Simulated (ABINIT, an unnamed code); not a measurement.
In doubt: one-shot GW on d or f shells is unsure (unnamed code), so the values of those runs are not to be relied on.

AgCl (Chlorargyrite), treated twice.

The database entry behind the starting cell differs from later determinations by our own check (an axis about 1.4 % short against later determinations), so it need not match the best structure at ambient conditions.

```cif
data_structure
_symmetry_space_group_name_H-M 'P 1'
_symmetry_Int_Tables_number 1
_cell_length_a 3.8679
_cell_length_b 3.8679
_cell_length_c 3.8679
_cell_angle_alpha 60.000
_cell_angle_beta 60.000
_cell_angle_gamma 60.000
_cell_volume 40.92
loop_
_atom_site_label
_atom_site_type_symbol
_atom_site_fract_x
_atom_site_fract_y
_atom_site_fract_z
_atom_site_occupancy
Ag1 Ag 0.00000 0.00000 0.00000 1
Cl2 Cl 0.50000 0.50000 0.50000 1
```

The cell and positions come from the Crystallography Open Database and are kept as given unless a step says otherwise.

The first (ABINIT, G0W0 on PBE, norm-conserving files, 4×4×4 mesh, 89 bands, screening to 141.5 eV, Godby-Needs plasmon pole) moved the gap on the mesh from 0.91 eV to 2.06 eV.

Q: What gap does the second give (unnamed code, G0W0 on PBE, norm-conserving files, 4×4×4 mesh, 89 bands, screening to 141.5 eV, contour deformation)?

2.08 eV, that is +0.02 eV from the first. These two treatments agree here; that need not hold for other pole counts or grids.

In the G0W0 run levels were corrected at 2 k points alone, so a gap called «on the mesh» is the least over those, and an edge elsewhere would be missed.

The 4×4×4 mesh is coarse for this cell (its supercell is 15 Å along the shortest edge). The RPA ε∞ on it, from the PBE start, is 5.43; such meshes misread the long-range screening, most where the gap is narrow.

Measured cost of this study's runs, whether or not they are used above (PBE, AgCl, 2 atoms), on shared hosts:

| program | run | k-mesh | cutoff | bands | empty bands | screening cutoff | frequencies | hardware | wall time |
| --- | --- | --- | --- | --- | --- | --- | --- | --- | --- |
| unnamed code | G0W0 | 4×4×4 | 1006.8 eV | – | 76 | 141.5 eV | contour deformation | 4 threads of Intel Xeon Platinum 8488C (Sapphire Rapids) | 2.9 s |

Each time is that of one step. Some steps read the files of earlier runs, which need not all be listed here.

[Paths, hosts, dates, memory and timing lines, banners, echoed tables and standing remarks are left out of the program output.]

[Logs are printed without paths, hosts, clocks, repeated set-up lines and the standing remarks that a program may print on its own settings, such as how far it seeks lower states.]

[Runs of the session that timed out or met a known fault of the program may be left out.]

[Hosts, paths, dates, database ids (printed as entryN), source tags and the programs' standing remarks are cut or masked in the printed files.]

[G0W0 gaps are taken among the corrected bands and points alone; a level outside them can change the order at an edge.]

[Where the unnamed code stands beside ABINIT at settings called matched, ABINIT's density can come from a denser mesh and the files from another edition; pairs whose starting gaps differed by over 0.03 eV were left out, so agreement reads better than it is.]
